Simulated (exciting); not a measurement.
# F K-edge absorption of BeF2, all-electron BSE, part 2 of 3

Wanted: the near-edge spectrum and the bound core excitons at the F K edge of BeF2.

exciting sodium; X-ray absorption, core-level Bethe-Salpeter equation, exchange and statically screened direct term, Tamm-Dancoff, all-electron LAPW+lo LDA.

So far: Starting point; The self-consistent potential; A richer basis for the empty states.

## 4. Screening, kernels and BSE for F atom 1

The absorber has 2 Be at 1.55 Å (bent, 155°, site symmetry 2).

The input, input.xml:

```
<input>
  <title>BeF2</title>
  <structure speciespath="." autormt="false" epslat="1.0e-5">
    <crystal>
      <basevect>9.2596580090 0.0000000000 0.0000000000</basevect>
      <basevect>-4.6298290045 8.0190990660 0.0000000000</basevect>
      <basevect>0.0000000000 0.0000000000 10.1667265486</basevect>
    </crystal>
    <species speciesfile="F.xml" rmt="1.424">
      <atom coord="0.4220000000 0.2110000000 0.1666666667"/>
      <atom coord="0.2110000000 0.7890000000 0.8333333333"/>
      <atom coord="0.7890000000 0.5780000000 0.5000000000"/>
      <atom coord="0.5780000000 0.7890000000 0.1666666667"/>
      <atom coord="0.7890000000 0.2110000000 0.8333333333"/>
      <atom coord="0.2110000000 0.4220000000 0.5000000000"/>
    </species>
    <species speciesfile="Be.xml" rmt="1.424">
      <atom coord="0.0000000000 0.5000000000 0.6666666667"/>
      <atom coord="0.5000000000 0.5000000000 0.3333333333"/>
      <atom coord="0.5000000000 0.0000000000 0.0000000000"/>
    </species>
  </structure>
  <groundstate do="skip" xctype="LDA_PW" ngridk="3 3 3" rgkmax="6.5" gmaxvr="14" nempty="8" swidth="0.001" maxscl="100" epsengy="1e-5"/>
  <xs xstype="BSE" ngridk="3 3 3" ngridq="3 3 3" vkloff="0.097 0.273 0.493" rgkmax="6.5" nempty="42" gqmax="3" lmaxapwwf="5" lmaxemat="2" broad="0.01654" tevout="true">
    <energywindow intv="23.626 25.243" points="439"/>
    <screening screentype="full" nempty="70"/>
    <BSE xas="true" xasspecies="1" xasatom="1" xasedge="K" bsetype="singlet" nstlxas="1 38"/>
    <qpointset>
      <qpoint>0 0 0</qpoint>
    </qpointset>
    <plan>
      <doonly task="xsgeneigvec"/>
      <doonly task="writepmatxs"/>
      <doonly task="scrgeneigvec"/>
      <doonly task="scrwritepmat"/>
      <doonly task="screen"/>
      <doonly task="scrcoulint"/>
      <doonly task="exccoulint"/>
    </plan>
  </xs>
</input>
```

The input, input.xml for the last start (plan only):

```
  <plan>
    <doonly task="bse"/>
  </plan>
```

The run is started by

```
$ OMP_NUM_THREADS=1 mpirun -n 2 exciting
$ OMP_NUM_THREADS=2 exciting
```

Numbers of over 12 decimals in the logs are rounded to 6 here.

Log:

```text
| EXCITING SODIUM started for task xsgeneigvec ( 301)                          =
One-shot GS runs for BSE calculations
One-shot GS runs for k+qmt/2 grids
Info(xsgeneigvec): Generating eigenvectors for Q-point      1
Info(xsgeneigvec): Generation of eigenvectors finished
| EXCITING SODIUM started for task writepmatxs ( 320)                          =
Info(writepmatxs): Momentum matrix elements finished
| EXCITING SODIUM started for task scrgeneigvec ( 401)                         =
One-shot GS runs for BSE calculations
One-shot GS runs for k+qmt/2 grids
Info(xsgeneigvec): Generating eigenvectors for Q-point      1
Using screening GS parameters.
Info(xsgeneigvec): Generation of eigenvectors finished
| EXCITING SODIUM started for task scrwritepmat ( 420)                         =
Info(writepmatxs): Momentum matrix elements finished
Info(scrwritepmat): Momentum matrix elements for screening finished
| EXCITING SODIUM started for task screen ( 430)                               =
Info(screenlauncher): Calculating screening for unshifted q-grid.
Info(screenlauncher): Number of q points:       6
Info(screenlauncher): lowest (partially)  unoccupied state:     25
Info(screenlauncher): highest (partially) occupied state  :     24
Info(screenlauncher): number of occupied states considered:   24
Info(screenlauncher): number of unoccupied states considered:   71
Info(screenlauncher): Starting loop over q-points
Info(screenlauncher): Screening for unshifted q-grid finished
Info(screenlauncher): Screening finished
| EXCITING SODIUM started for task scrcoulint ( 440)                           =
Info(scrcoulintlauncher): Setting up screened Coulomb interaction matrix W.
Info(scrcoulintlauncher): Using momentum transfer vectors from list :   1 to  1
Info(scrcoulintlauncher): Calculating screened Coulomb interaction matrix W
Info(scrcoulintlauncher): Momentum transfer list index: iqmt=  1
Info(scrcoulintlauncher): Momentum transfer: vqmtl=   0.000   0.000   0.000
Info(scrcoulintlauncher): Calculating RR block of W
Info(scrcoulint): Inspecting occupations...
Info(setranges_modxs): Number of non-reduced k-points:       27
Info(setranges_modxs): Number of states considered:       67
Info(setranges_modxs): Number of (partially) occupied states:        2
Info(setranges_modxs): Highest (partially) occupied states:       24
Info(setranges_modxs): Number of (partially) unoccupied states:       43
Info(setranges_modxs): Lowest (partially) unoccupied states:       25
Info(scrcoulint): Selecting transitions...
Info(select_transitions): Inspecting transitions in the  band interval:
  lowest occupied state:   1
  highest occupied state:   2
  lowest unoccupied state:  25
  highest unoccupied state:  62
  Opening gap with a scissor of:      0.000/H      0.000/eV
Info(select_transitions): Number of participating transitions:    2052
Info(scrcoulint): Size of file SCCLI will be about     0.032534 GB
Info(scrcoulint): Using q-grid
Info(scrcoulint): Number of reduced q-points:      6
Info(scrcoulint): Number of non-reduced q-points:     27
Info(scrcoulint): Calculating W(G1,G2,qr) fourier coefficients
Info(scrcoulint): Calculating W matrix elements
Info(scrcoulintlauncher): Screened coulomb interaction finished for iqmt=   1
| EXCITING SODIUM started for task exccoulint ( 441)                           =
Info(exccoulintlauncher): Setting up exchange interaction matrix V.
Info(exccoulintlauncher): Using momentum transfer vectors from list :   1 to  1
Info(exccoulintlauncher):Calculating exchange interaction matrix V
Info(exccoulintlauncher): Momentum transfer list index: iqmt=  1
Info(exccoulintlauncher): Momentum transfer: vqmtl=   0.000   0.000   0.000
Info(exccoulintlauncher): Calculating RR block of V
Info(exccoulint): Inspecting occupations...
Info(setranges_modxs): Number of non-reduced k-points:       27
Info(setranges_modxs): Number of states considered:       67
Info(setranges_modxs): Number of (partially) occupied states:        2
Info(setranges_modxs): Highest (partially) occupied states:       24
Info(setranges_modxs): Number of (partially) unoccupied states:       43
Info(setranges_modxs): Lowest (partially) unoccupied states:       25
Info(exccoulint): Selecting transitions...
Info(select_transitions): Inspecting transitions in the  band interval:
  lowest occupied state:   1
  highest occupied state:   2
  lowest unoccupied state:  25
  highest unoccupied state:  62
  Opening gap with a scissor of:      0.000/H      0.000/eV
Info(select_transitions): Number of participating transitions:    2052
Info(exccoulint): Size of file EXCLI will be about     0.032534 GB
Info(exccoulint): Generating plane wave matrix elements for momentum transfer iqmt=   1
  Timing (in seconds)	   :     691.424
Info(exccoulint): Generating V matrix elements
Info(exccoulint): Zeroing Coulomb potential at G+qmt index:  1
Info(exccoulintlauncher): Exchange interaction finished for iqmt=   1
| EXCITING SODIUM started for task bse ( 445)                                  =
Info(bselauncher): Init time:    0.390806
Info(bselauncher): Setting up and diagonalizing BSE Hamiltonian.
Info(bselauncher): Using momentum transfer vectors from list :   1 to  1
Info(bselauncher): Distributing qmt-points over   1 processes.
Info(bselauncher): BSE type: singlet
Info(bselauncher): Momentum transfer list index: iqmt=  1
Info(bselauncher): Momentum transfer: vqmtl=   0.000   0.000   0.000
Info(bse): Inspecting occupations...
Info(setranges_modxs): Number of non-reduced k-points:       27
Info(setranges_modxs): Number of states considered:       67
Info(setranges_modxs): Number of (partially) occupied states:        2
Info(setranges_modxs): Highest (partially) occupied states:       24
Info(setranges_modxs): Number of (partially) unoccupied states:       43
Info(setranges_modxs): Lowest (partially) unoccupied states:       25
Info(select_transitions): Inspecting transitions in the  band interval:
  lowest occupied state:   1
  highest occupied state:   2
  lowest unoccupied state:  25
  highest unoccupied state:  62
  Opening gap with a scissor of:      0.000/H      0.000/eV
Info(select_transitions): Number of participating transitions:    2052
Info(bse): Selecting transitions...
Info(bse):bsegap (eV):   655.242049
Info(bse): Assembling BSE matrix
  RR/RA blocks of global BSE-Hamiltonian:
  Size of the Hamiltonian:    2052
  Number of k-points:      27
  Distributing matrix to   1 processes
  Local matrix shape   2052 x  2052
Info(bse): max local RAM needed for BSE matrices ~     0.062744 GB
Info(setup_bse_block): Setting up RR part of hamiltonian
Info(setup_bse_block): Singlet spin state
Info(bse): Diagonalizing RR Hamiltonian (TDA)
Info(bse): Invoking Lapack routine ZHEEVR
      2052 eigen solutions found in the interval:
         i1=       1 i2=    2052
Info(bse): Writing excition energies and oscillator strengths to text file.
Info(makespectrum_dist): Making spectrum using formula for coupling with time reversed AR basis.
Info(makespectrum_dist): Using formalism for vanishing momentum transfer.
Info(writederived): Writing quantities derived from the macroscopic dielectric function.
Info(bselauncher): Spectrum finished for iqmt=  1
Info(bselauncher): All done for BSE type singlet
```

The job ended after 22 min (2 MPI ranks of Arm Neoverse V2, shared host).

Wall time by task: xsgeneigvec 51 s, writepmatxs 8.3 s, scrgeneigvec 52 s, scrwritepmat 8.7 s, screen 3 min, scrcoulint 5.6 min, exccoulint 12 min, bse 8.5 s.

The F K spectrum of F atom 1 (energy from the Kohn–Sham onset, core level to the lowest empty state found on the meshes used, 654.89 eV; the ground-state mesh sets it, and the shifted mesh has its lowest transition 0.35 eV above it; Im ε scaled to the maximum of the singlet run; cut below the end of the band set):

```csv
E (eV),isotropic,ε ⊥ c,ε ∥ c
-5.5,0.02,0.02,0.02
-5.0,0.03,0.03,0.03
-4.5,0.03,0.03,0.03
-4.0,0.04,0.04,0.04
-3.5,0.06,0.06,0.06
-3.0,0.09,0.09,0.08
-2.5,0.14,0.14,0.13
-2.0,0.24,0.24,0.25
-1.5,0.58,0.56,0.63
-1.0,1.00,1.01,0.96
-0.5,0.80,0.78,0.84
0.0,0.71,0.72,0.69
0.5,0.63,0.66,0.57
1.0,0.67,0.67,0.66
1.5,0.79,0.79,0.79
2.0,0.92,0.93,0.90
2.5,0.88,0.90,0.82
3.0,0.80,0.81,0.79
3.5,0.71,0.68,0.78
4.0,0.57,0.55,0.62
4.5,0.45,0.45,0.43
5.0,0.39,0.42,0.32
5.5,0.34,0.38,0.25
6.0,0.28,0.30,0.24
6.5,0.24,0.24,0.24
7.0,0.21,0.20,0.23
7.5,0.20,0.18,0.24
8.0,0.21,0.18,0.25
8.5,0.21,0.19,0.26
9.0,0.20,0.16,0.26
9.5,0.19,0.14,0.27
10.0,0.16,0.13,0.22
10.5,0.13,0.13,0.14
11.0,0.15,0.16,0.13
11.5,0.17,0.20,0.12
12.0,0.17,0.20,0.10
12.5,0.17,0.20,0.11
13.0,0.15,0.17,0.11
13.5,0.14,0.16,0.11
14.0,0.14,0.16,0.10
14.5,0.15,0.17,0.10
15.0,0.15,0.17,0.11
15.5,0.16,0.18,0.12
16.0,0.13,0.14,0.11
16.5,0.10,0.11,0.10
17.0,0.10,0.10,0.10
17.5,0.11,0.10,0.13
18.0,0.11,0.10,0.14
18.5,0.09,0.09,0.11
```

Maxima (height): -1.1 eV (1.00), 2.1 eV (0.92), 8.4 eV (0.21), 11.6 eV (0.17) and 15.4 eV (0.16).

The Hamiltonian has 2052 rows. The lowest groups of eigenvalues and the brightest ones, on the scale above (the program counts from the shifted mesh's onset, 0.35 eV higher). Core spinors bring spin-forbidden partners, so dark means forbidden by spin or by symmetry, and the shifted mesh splits states that symmetry would keep together:

| energy (eV) | states within 10 meV | relative strength |
| --- | --- | --- |
| -2.592 | 2 | 0.036 |
| -1.204 | 1 | dark |
| -1.186 | 1 | 1.00 |
| -1.102 | 1 | dark |
| -1.086 | 1 | 0.85 |
| -0.912 | 2 | 0.44 |
| -0.671 | 2 | 0.34 |
| -0.020 | 2 | 0.43 |
| 0.518 | 2 | 0.28 |
| 2.319 | 2 | 0.37 |

## 5. Independent particles

Edit input.xml of step 4 so:

```diff
@@ -26,3 +26,3 @@
     <screening screentype="full" nempty="70"/>
-    <BSE xas="true" xasspecies="1" xasatom="1" xasedge="K" bsetype="singlet" nstlxas="1 38"/>
+    <BSE xas="true" xasspecies="1" xasatom="1" xasedge="K" bsetype="IP" nstlxas="1 38"/>
     <qpointset>
@@ -31,9 +31,3 @@
     <plan>
-      <doonly task="xsgeneigvec"/>
-      <doonly task="writepmatxs"/>
-      <doonly task="scrgeneigvec"/>
-      <doonly task="scrwritepmat"/>
-      <doonly task="screen"/>
-      <doonly task="scrcoulint"/>
-      <doonly task="exccoulint"/>
+      <doonly task="bse"/>
     </plan>
```

The run is started by

```
$ OMP_NUM_THREADS=2 exciting
```

Log:

```text
| EXCITING SODIUM started for task bse ( 445)                                  =
Info(bselauncher): Init time:    0.385838
Info(bselauncher): Setting up and diagonalizing BSE Hamiltonian.
Info(bselauncher): Using momentum transfer vectors from list :   1 to  1
Info(bselauncher): Distributing qmt-points over   1 processes.
Info(bselauncher): BSE type: IP
Info(bselauncher): Momentum transfer list index: iqmt=  1
Info(bselauncher): Momentum transfer: vqmtl=   0.000   0.000   0.000
Info(bse): Inspecting occupations...
Info(setranges_modxs): Number of non-reduced k-points:       27
[...]
highest unoccupied state:  62
  Opening gap with a scissor of:      0.000/H      0.000/eV
Info(select_transitions): Number of participating transitions:    2052
Info(bse): Selecting transitions...
Info(bse):bsegap (eV):   655.242049
Info(bse): IP requested, nothing much to do
Info(bse): Writing excition energies and oscillator strengths to text file.
Info(makespectrum_dist): Making spectrum using formula for coupling with time reversed AR basis.
Info(makespectrum_dist): Using formalism for vanishing momentum transfer.
Info(writederived): Writing quantities derived from the macroscopic dielectric function.
Info(bselauncher): Spectrum finished for iqmt=  1
Info(bselauncher): All done for BSE type IP
```

Run time: 1.5 s. Hardware: 2 threads.

Maxima (height): 5.9 eV (0.37), 9.2 eV (0.71), 11.5 eV (0.58), 14.6 eV (0.31) and 18.1 eV (0.32). Against the singlet run the r.m.s. difference is 97 %. Moving the earlier curve by +8.0 eV leaves 39 %. The highest maximum lies at 9.2 eV (0.71), against -1.1 eV (1.00).

## 6. Exchange alone

Edit input.xml of step 5 so:

```diff
@@ -26,3 +26,3 @@
     <screening screentype="full" nempty="70"/>
-    <BSE xas="true" xasspecies="1" xasatom="1" xasedge="K" bsetype="IP" nstlxas="1 38"/>
+    <BSE xas="true" xasspecies="1" xasatom="1" xasedge="K" bsetype="RPA" nstlxas="1 38"/>
     <qpointset>
```

The run is started by

```
$ OMP_NUM_THREADS=2 exciting
```

Log:

```text
| EXCITING SODIUM started for task bse ( 445)                                  =
Info(bselauncher): Init time:    0.392803
Info(bselauncher): Setting up and diagonalizing BSE Hamiltonian.
Info(bselauncher): Using momentum transfer vectors from list :   1 to  1
Info(bselauncher): Distributing qmt-points over   1 processes.
Info(bselauncher): BSE type: RPA
Info(bselauncher): Momentum transfer list index: iqmt=  1
Info(bselauncher): Momentum transfer: vqmtl=   0.000   0.000   0.000
Info(bse): Inspecting occupations...
Info(setranges_modxs): Number of non-reduced k-points:       27
[...]
Info(setup_bse_block): Setting up RR part of hamiltonian
Info(setup_bse_block): Using RPA approximation
Info(bse): Diagonalizing RR Hamiltonian (TDA)
Info(bse): Invoking Lapack routine ZHEEVR
      2052 eigen solutions found in the interval:
         i1=       1 i2=    2052
Info(bse): Writing excition energies and oscillator strengths to text file.
Info(makespectrum_dist): Making spectrum using formula for coupling with time reversed AR basis.
Info(makespectrum_dist): Using formalism for vanishing momentum transfer.
Info(writederived): Writing quantities derived from the macroscopic dielectric function.
Info(bselauncher): Spectrum finished for iqmt=  1
Info(bselauncher): All done for BSE type RPA
```

It took 9 s on 2 threads.

Maxima (height): 5.9 eV (0.37), 9.2 eV (0.69), 11.5 eV (0.59), 14.6 eV (0.31) and 18.1 eV (0.33). Against the independent-particle run the r.m.s. difference is 2 %.

## 7. Broadening

Changed against the first singlet run: half width (eV) from 0.45 to 1.35.

Edit input.xml of step 6 so:

```diff
@@ -23,6 +23,6 @@
   <groundstate do="skip" xctype="LDA_PW" ngridk="3 3 3" rgkmax="6.5" gmaxvr="14" nempty="8" swidth="0.001" maxscl="100" epsengy="1e-5"/>
-  <xs xstype="BSE" ngridk="3 3 3" ngridq="3 3 3" vkloff="0.097 0.273 0.493" rgkmax="6.5" nempty="42" gqmax="3" lmaxapwwf="5" lmaxemat="2" broad="0.01654" tevout="true">
+  <xs xstype="BSE" ngridk="3 3 3" ngridq="3 3 3" vkloff="0.097 0.273 0.493" rgkmax="6.5" nempty="42" gqmax="3" lmaxapwwf="5" lmaxemat="2" broad="0.04961" tevout="true">
     <energywindow intv="23.626 25.243" points="439"/>
     <screening screentype="full" nempty="70"/>
-    <BSE xas="true" xasspecies="1" xasatom="1" xasedge="K" bsetype="RPA" nstlxas="1 38"/>
+    <BSE xas="true" xasspecies="1" xasatom="1" xasedge="K" bsetype="singlet" nstlxas="1 38"/>
     <qpointset>
```

The run is started by

```
$ OMP_NUM_THREADS=2 exciting
```

Log:

```text
| EXCITING SODIUM started for task bse ( 445)                                  =
Info(bselauncher): Init time:    0.393163
Info(bselauncher): Setting up and diagonalizing BSE Hamiltonian.
Info(bselauncher): Using momentum transfer vectors from list :   1 to  1
Info(bselauncher): Distributing qmt-points over   1 processes.
Info(bselauncher): BSE type: singlet
Info(bselauncher): Momentum transfer list index: iqmt=  1
Info(bselauncher): Momentum transfer: vqmtl=   0.000   0.000   0.000
Info(bse): Inspecting occupations...
[...]
Info(setup_bse_block): Setting up RR part of hamiltonian
Info(setup_bse_block): Singlet spin state
Info(bse): Diagonalizing RR Hamiltonian (TDA)
Info(bse): Invoking Lapack routine ZHEEVR
      2052 eigen solutions found in the interval:
         i1=       1 i2=    2052
Info(bse): Writing excition energies and oscillator strengths to text file.
Info(makespectrum_dist): Making spectrum using formula for coupling with time reversed AR basis.
Info(makespectrum_dist): Using formalism for vanishing momentum transfer.
Info(writederived): Writing quantities derived from the macroscopic dielectric function.
Info(bselauncher): Spectrum finished for iqmt=  1
Info(bselauncher): All done for BSE type singlet
```

Wall time 9 s (2 threads).

Against the singlet run the r.m.s. difference is 24 %. The highest maximum lies at 2.1 eV (0.68), against -1.1 eV (1.00). Only the width of each line changes; the area stays. A table step wider than the lines misses their tops.

```csv
E (eV),first run,this run
-11.0,0.01,0.02
-10.0,0.01,0.02
-9.0,0.01,0.03
-8.0,0.01,0.03
-7.0,0.01,0.04
-6.0,0.02,0.06
-5.0,0.03,0.08
-4.0,0.04,0.12
-3.0,0.09,0.19
-2.0,0.24,0.35
-1.0,1.00,0.56
0.0,0.71,0.61
1.0,0.67,0.63
2.0,0.92,0.68
3.0,0.80,0.64
4.0,0.57,0.52
5.0,0.39,0.40
6.0,0.28,0.31
7.0,0.21,0.25
8.0,0.21,0.22
9.0,0.20,0.20
10.0,0.16,0.18
11.0,0.15,0.17
12.0,0.17,0.16
13.0,0.15,0.15
14.0,0.14,0.15
15.0,0.15,0.14
16.0,0.13,0.13
17.0,0.10,0.11
18.0,0.11,0.10
```

(Part 2 of 3 ends here.)

[Banner, clock and machine lines of the logs are left out without a mark of their own.]

[Logs are printed without paths, hosts, clocks, repeated set-up lines and the standing remarks that a program may print on its own settings, such as how far it seeks lower states.]

[Hosts, paths, dates, database ids (printed as entryN), source tags and the programs' standing remarks are cut or masked in the printed files.]
